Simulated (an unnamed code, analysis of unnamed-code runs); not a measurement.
# The substitutional impurity C_N in AlN (P6_3mc) at charge −1, part 2 of 2

Wanted: the geometry of C_N at charge −1 in AlN (P6_3mc), and the states that it brings. We take a cell of 96 host atoms with 1 N taken out and 1 C put in.

unnamed code; plane-wave PAW DFT, PBEsol; relaxation and single points of a defect supercell at fixed charge in a uniform background.

So far: Starting point; Relaxing the atoms, PBEsol.

## 3. Single point on the relaxed structure

Level of this step: plane-wave PAW DFT, PBEsol; single point of a charged defect supercell on the structure relaxed with PBEsol (unnamed code).

This run also reports how far each state near the gap is spread.

Contents of qm1.point/input.yaml:

```yaml
crystal:
  checkpoint: "../qm1.relax_smeared.run"
  host: checkpoint
total_charge: -1
basis:
  ecutwfc: 420
  xc_grid: 2
hamiltonian:
  xc: pbesol
kpoints:
  mp_grid: { grid: [1, 1, 1] }
scf:
  occupations: { method: fermi_dirac, width: 0.01 }
  max_iter: 80
output:
  forces: true
  eigenvalues: true
  charged_corrections:
    epsilon: [4.5, 4.5, 4.73]
    static_epsilon: [8.21, 8.21, 9.77]
    defect_position: [0.5, 0.666667, 0.4395]
  eigenstates: { localisation: true }
  populations: true
  band_densities: [{ bands: [v1, v1] }, { bands: [c1, c1] }]
  write_density: true
  write_potential: true
  volumetric_format: npy
  elf: true
checkpoint:
  read: "../qm1.relax_smeared.run"
  write: "../qm1.point.run"
  compress: false
  write_wavefunctions: false
  write_every: 100000
```

Run with:

```bash
> dft run input.yaml --threads 4 --pin off --max-ram 7536MiB --backend cpu --events-out ev --progress --plain --runs-dir out
```

Numbers of over 12 decimals in the logs are rounded to 6 here.

The program printed:

```text
[...]
Warning: the atoms were moved onto the symmetric positions of the space group found under crystal.symmetry.tolerance 1.0e-5 (fractional; [...]
Warning: checkpoint.read: the run can stay near the saved state's solution: 68 site(s) moved relative to the saved geometry (max |Δs| = 3.599e-6 fractional); [...]
crystal.checkpoint: the structure is that of <dir>, a `relax` run, at its step 5: its result, under pbesol at a charge of -1 e; 96 atoms read, 0 with a starting moment; crystal.structure_sha256 for this input is
[...]
Crystal: 96 atoms, lattice volume = 1004.303 Å³
Basis set: ecut = 420 eV, 19593 PW (Γ), exchange–correlation on 150×150×144 points (8 copies of the dense FFT grid, shifted against one another)
Bands: 288, of which v1, the nominal top of the filled ones, is band 192 counted from 1 (191 counted from 0)
Symmetry: 6 space group operations
[...]
k-points: 1
[...]
iter 1 solved again at ethr=6.06e-8 eV; its pass at ethr=3.10e-3 eV (dr2=2.33e-4 eV) is discarded
[...]
SCF iter   3: F=-43340.919617 eV  HF=-43340.919617 eV  |F-HF|=5.11e-9  |Δ(HF+E_count)|=   6.74e-9  Δρ=1.59e-6  dr2=1.64e-8  ethr=1.35e-11  ⟨swp⟩=4.0  Hψ=1257  notcnv=0
SCF 1 converged in 3 iterations: F = -43340.919617 eV  dr2 = 1.64e-8
[...]
SCF converged after 3 iterations
Free energy (F): -43340.919617 eV
[...]
Internal energy: -43340.919617 eV  (E = F + TS)
E sigma→0 (E₀):  -43340.919617 eV
Fermi energy:    9.464265 eV
[...]
--- Forces (eV/Å), atoms counted from 1 ---
  atom   1  Al     0.00000000     0.00003870     0.00011775
  atom   2  Al    -0.00000000     0.00000000     0.00000472
  [... 27 atoms left out ...]
  atom  30  Al     0.00000000    -0.00082317    -0.00033269
  [... 2 atoms left out ...]
  atom  33  N      0.00000000     0.00023670     0.00037750
  [... 39 atoms left out ...]
  atom  73  Al     0.00000000    -0.00000000    -0.00087487
  [... 2 atoms left out ...]
  atom  76  Al    -0.00071288     0.00041158    -0.00033269
  atom  77  Al     0.00071288     0.00041158    -0.00033269
  [... 1 atom left out ...]
  atom  79  N      0.00020499    -0.00011835     0.00037750
  atom  80  N     -0.00020499    -0.00011835     0.00037750
  [... 1 atom left out ...]
  atom  82  C      0.00000000     0.00000000     0.00047885
  [... 2 atoms left out ...]
  atom  85  Al     0.00000000    -0.00000000    -0.00145827
  [... 6 atoms left out ...]
  atom  92  N     -0.00020191    -0.00011657     0.00024487
  [... 4 atoms left out ...]
  max |Σ_I F_I| component: 3.04e-5 eV/Å
[...]
F Makov-Payne    = n/a  (the rows are of the electrons' constant alone; dft place-levels tells what screens the charge)
[...]
--- Band table (eV) ---
[...]
--- Löwdin populations: 96 sites ---
  site symbol       q [e]
     0     Al      1.9305
     1     Al      1.9290
  [... 27 atoms left out ...]
    29     Al      1.9882
  [... 2 atoms left out ...]
    32      N      6.0133
  [... 39 atoms left out ...]
    72     Al      1.9914
  [... 2 atoms left out ...]
    75     Al      1.9882
    76     Al      1.9882
  [... 1 atom left out ...]
    78      N      6.0133
    79      N      6.0133
  [... 1 atom left out ...]
    81      C      5.2533
  [... 2 atoms left out ...]
    84     Al      1.9239
  [... 6 atoms left out ...]
    91      N      6.0185
  [... 4 atoms left out ...]
  spilling = 0.008181 (of n_electrons = 384.000000)
--- Band densities, each state counted as filled ---
  window                                       electrons  max residual (eV)  cut levels
  bands: [v1, v1]                               2.000000             3.2e-9           0
  bands: [c1, c1]                               2.000000             1.2e-5           0
```

Wall time 11 s (4 threads of Arm Neoverse V2, shared host); peak memory 1.1 GiB; 41 s of CPU time.

States next to the filling edge at the first k-point, on the run's own zero (eigenstates.tsv). The participation number counts the atoms that a state is spread over, of 96; bands count from 0.

| spin | band | energy (eV) | occupation | participation | largest share on | share |
| --- | --- | --- | --- | --- | --- | --- |
| both | 186 | 6.725 | 2.00 | 55.0 | N79 | 0.03 |
| both | 187 | 6.725 | 2.00 | 55.0 | N33 | 0.03 |
| both | 188 | 6.923 | 2.00 | 55.3 | C82 | 0.03 |
| both | 189 | 7.667 | 2.00 | 4.7 | C82 | 0.43 |
| both | 190 | 7.667 | 2.00 | 4.7 | C82 | 0.43 |
| both | 191 | 7.749 | 2.00 | 5.3 | C82 | 0.41 |
| both | 192 | 11.180 | 0.00 | 93.7 | N23 | 0.01 |
| both | 193 | 11.911 | 0.00 | 89.8 | Al13 | 0.01 |
| both | 194 | 11.911 | 0.00 | 89.8 | Al66 | 0.01 |
| both | 195 | 12.185 | 0.00 | 82.5 | Al14 | 0.02 |
| both | 196 | 12.185 | 0.00 | 82.5 | Al14 | 0.02 |

Under PBEsol at the zone centre alone, the highest filled state is spread over 5 of 96 atoms, and the lowest empty one, 3.43 eV above it, is spread over 94 of 96 atoms.

Valence electrons by atom (Löwdin), nearest atoms first, with the excess over far atoms of the same element, which can also hold differences between inequivalent host sites (the log counts sites from 0):

| atom | distance from the centre (Å) | electrons | excess |
| --- | --- | --- | --- |
| C82 | 0.03 | 5.253 | - |
| Al73 | 1.89 | 1.991 | 0.061 |
| Al77 | 1.90 | 1.988 | 0.058 |
| Al30 | 1.90 | 1.988 | 0.058 |
| Al76 | 1.90 | 1.988 | 0.058 |
| Al85 | 3.00 | 1.924 | -0.006 |
| N80 | 3.11 | 6.013 | -0.003 |
| N33 | 3.11 | 6.013 | -0.003 |

Smooth density of the highest filled band in the ac plane at fractional y = 0.667, through the centre, with atoms of Al and N and C within 0.45 Å of it.

Ten steps, logarithmic in the rise over the least value, from '_' (0.00 Å⁻³) to '@' (0.63 Å⁻³), each cell a mean:
```
____________________________....____________________________
______________________________..____________________________
____________________________....____________________________
____________________________________________________________
______________________________________..::::....____________
______________________________________::====--..____________
__________..________________________..::++++--..____________
__________..______________________..--****::..______________
____________________________......__::++++--________________
________________________::--====--::__::--::..______________
______________________::--++******==::__....________________
____________________..::==**%%@@##**--______________________
..____________________..--++%%@@##==::______________________
________________________..==%%@@**::..______________________
______________________..==**@@@@%%++--..____________________
______________________::==**%%%%##++--______________________
______________________..--==++++++--..______________________
________________________..............----::________________
__________..__________________..__..--**++::________________
__________..______________________..::==++==..______________
__________..__________________________::++==::..____________
______________________________________::----::..____________
______________________________________........______________
____________________________________________________________
```
Columns run along a (10.8 Å), rows up along c (10.0 Å). Atoms in or near the plane, at fractional coordinates: Al at (0.00, 0.25), Al at (0.17, 0.50), N at (0.17, 0.19), N at (0.00, 0.44), Al at (0.00, 0.75), Al at (0.17, 0.00), N at (0.17, 0.69), N at (0.00, 0.94), Al at (0.50, 0.25), Al at (0.67, 0.50), N at (0.67, 0.19), C at (0.50, 0.44), Al at (0.50, 0.74), Al at (0.67, 0.00) and more.

Smooth density of the lowest empty band in the ac plane at fractional y = 0.667, through the centre, with atoms of Al and N and C within 0.45 Å of it.

Values in units of 1e-2 Å⁻³, 13 rows by 16 columns, each cell a mean:
```
1.8 0.1 0.1 0.1 0.2 0.3 0.1 1.2 1.9 0.1 0.1 0.2 0.2 0.2 0.1 1.1
0.5 0.1 0.2 0.2 0.2 0.3 0.1 0.3 0.5 0.1 0.2 0.2 0.2 0.3 0.1 0.3
0.1 0.1 0.1 0.1 0.3 0.4 0.4 0.2 0.1 0.1 0.1 0.1 0.2 0.3 0.3 0.1
0.1 0.1 1.5 0.8 0.1 0.3 0.3 0.1 0.1 0.1 1.2 1.1 0.1 0.2 0.2 0.1
0.2 0.1 1.0 0.5 0.1 0.2 0.2 0.1 0.1 0.0 0.5 0.4 0.1 0.3 0.3 0.3
0.1 0.1 0.1 0.1 0.3 0.2 0.1 0.0 0.0 0.0 0.0 0.1 0.4 0.5 0.4 0.2
0.8 0.1 0.1 0.1 0.2 0.1 0.0 0.3 0.4 0.1 0.0 0.1 0.4 0.4 0.2 0.5
1.2 0.1 0.3 0.3 0.2 0.1 0.0 0.4 0.5 0.1 0.0 0.1 0.2 0.3 0.1 0.9
0.1 0.1 0.2 0.2 0.3 0.2 0.1 0.0 0.1 0.0 0.1 0.2 0.4 0.5 0.3 0.1
0.1 0.1 0.5 0.3 0.2 0.3 0.2 0.1 0.0 0.0 0.3 0.2 0.3 0.5 0.4 0.2
0.1 0.2 1.8 0.9 0.1 0.2 0.2 0.2 0.2 0.1 1.4 1.1 0.1 0.3 0.2 0.2
0.2 0.1 0.2 0.1 0.2 0.3 0.3 0.3 0.3 0.1 0.3 0.2 0.1 0.3 0.2 0.2
0.2 0.1 0.1 0.2 0.4 0.4 0.3 0.1 0.1 0.1 0.1 0.1 0.3 0.4 0.2 0.1
```
Columns run along a (10.8 Å), rows up along c (10.0 Å). Atoms in or near the plane, at fractional coordinates: Al at (0.00, 0.25), Al at (0.17, 0.50), N at (0.17, 0.19), N at (0.00, 0.44), Al at (0.00, 0.75), Al at (0.17, 0.00), N at (0.17, 0.69), N at (0.00, 0.94), Al at (0.50, 0.25), Al at (0.67, 0.50), N at (0.67, 0.19), C at (0.50, 0.44), Al at (0.50, 0.74), Al at (0.67, 0.00) and more.

Electrostatic potential energy in the ac plane at fractional y = 0.667, through the centre, with atoms of Al and N and C within 0.45 Å of it. With pseudopotentials it is smooth inside the atoms' cores, unlike the true potential.

Values in eV, 13 rows by 16 columns, each cell a mean:
```
-36  -3  -5  -5   6  11  10 -23 -35  -3  -4  -5   6  11  10 -24
-10   7   6   7  10  11  11  -5 -12   8   6   7  10  11  10  -3
 -4   2   9  10  10  10   6  -4  -4   3   9   9  10  10   5  -5
 -3  -3 -29 -15  10  10   4  -4  -2  -3 -29 -19  10  10   5  -5
  2   5 -21 -10  11  11  10   2   0   6 -18 -10  11  11  10   4
 10   5  -4  -3   7  11  11  11  11   5  -3  -3   7  10  10  10
-17  -3   0  -4   4  11  11  -9 -17  -2   1  -4   4  10  10  -8
-31   3  -2   0   9  12  11 -17 -28   4  -1   0   9  11  10 -18
 -3   6  10  10  10  11   9   1  -1   8  10  10  10  11   9   0
 -1  -2  -6   1  10  10   4  -4   0  -1  -3   3  10  10   3  -4
 -4  -1 -38 -22  10  11   8  -3  -4   0 -38 -23  10  11   8  -3
  8   7  -4   1  10  11  11   9   9   8  -5   0  10  11  11   9
  5  -1  -2  -5   5  10  10   8   7   0  -3  -5   5  10  10   7
```
Columns run along a (10.8 Å; values clipped at the 3rd and 97th percentile), rows up along c (10.0 Å). Atoms in or near the plane, at fractional coordinates: Al at (0.00, 0.25), Al at (0.17, 0.50), N at (0.17, 0.19), N at (0.00, 0.44), Al at (0.00, 0.75), Al at (0.17, 0.00), N at (0.17, 0.69), N at (0.00, 0.94), Al at (0.50, 0.25), Al at (0.67, 0.50), N at (0.67, 0.19), C at (0.50, 0.44), Al at (0.50, 0.74), Al at (0.67, 0.00) and more.

From the caveats of place-levels on the PBEsol run of this state at the zone centre alone, each cut to its opening words:

- charge −1: it parts from the run at its places by a charge that spreads by about 2.6 Å along one vector (1.7 Å or more is wide), by its potential at epsilon [4.5, 4.5, [...]
- charge −1: its only k-point is the zone centre, where a defect's energies can be off by tenths of an eV or more

## 4. What came out

```json
{"charge": "−1", "total moment": "none, the run has no spin polarisation", "energy gained in the first finished relaxation of this state as set up": "2.87 eV, from the randomly displaced start", "largest displacement from the ideal sites": "0.08 Å", "neighbours of C82": "Al 1.89, Al 1.89, Al 1.89, Al 1.92, Al 2.97, N 3.09, N 3.09, N 3.09, N 3.14, N 3.14, N 3.14, N 3.15, N 3.15, N 3.15 Å", "move of C82 off its site": "0.03 Å", "highest filled state at the first k-point": "spread over 5 of 96 atoms", "lowest empty state at the first k-point": "3.43 eV above it, spread over 94 of 96 atoms"}
```

What this shows: At charge −1 the cell relaxes by 2.87 eV from its start (a figure that depends in part on that start) in its first finished relaxation; after the last one (PBEsol) atoms stand up to 0.08 Å from the ideal sites; at the first k-point the highest filled state is spread over 5 of 96 atoms and the lowest empty one lies 3.43 eV above it. place-levels (PBEsol) holds charge −1 at 0 μB, and puts (0/−1) at 0.92 eV above the valence top, with a gap of 4.09 eV. The energy fell by 2.870 eV from the randomly displaced start; against the sites as typed, Al85 ends farthest off, by 0.08 Å, once the mean shift is taken out. Against a neutral run at the same places, place-levels reads the difference in charge as wide (2.60 Å where it is widest against the cell, wide from 1.73 Å); the carrier so read can be that of either run. What this leaves open: sampling at the zone centre alone can move energies of charged and open-shell states by tenths of an eV or more in cells of this size; PBEsol makes the gap too small and tends to spread out bound carriers.

[Logs are printed without paths, hosts, clocks, repeated set-up lines and the standing remarks that a program may print on its own settings, such as how far it seeks lower states.]

[Hosts, paths, dates, database ids (printed as entryN), source tags and the programs' standing remarks are cut or masked in the printed files.]

[A defect's name tells the site on which it was built; relaxed atoms can leave that site.]

[For some hosts the program warned that the k-mesh of the response run may be too coarse for force constants and the static dielectric constant; such warnings are not shown here.]
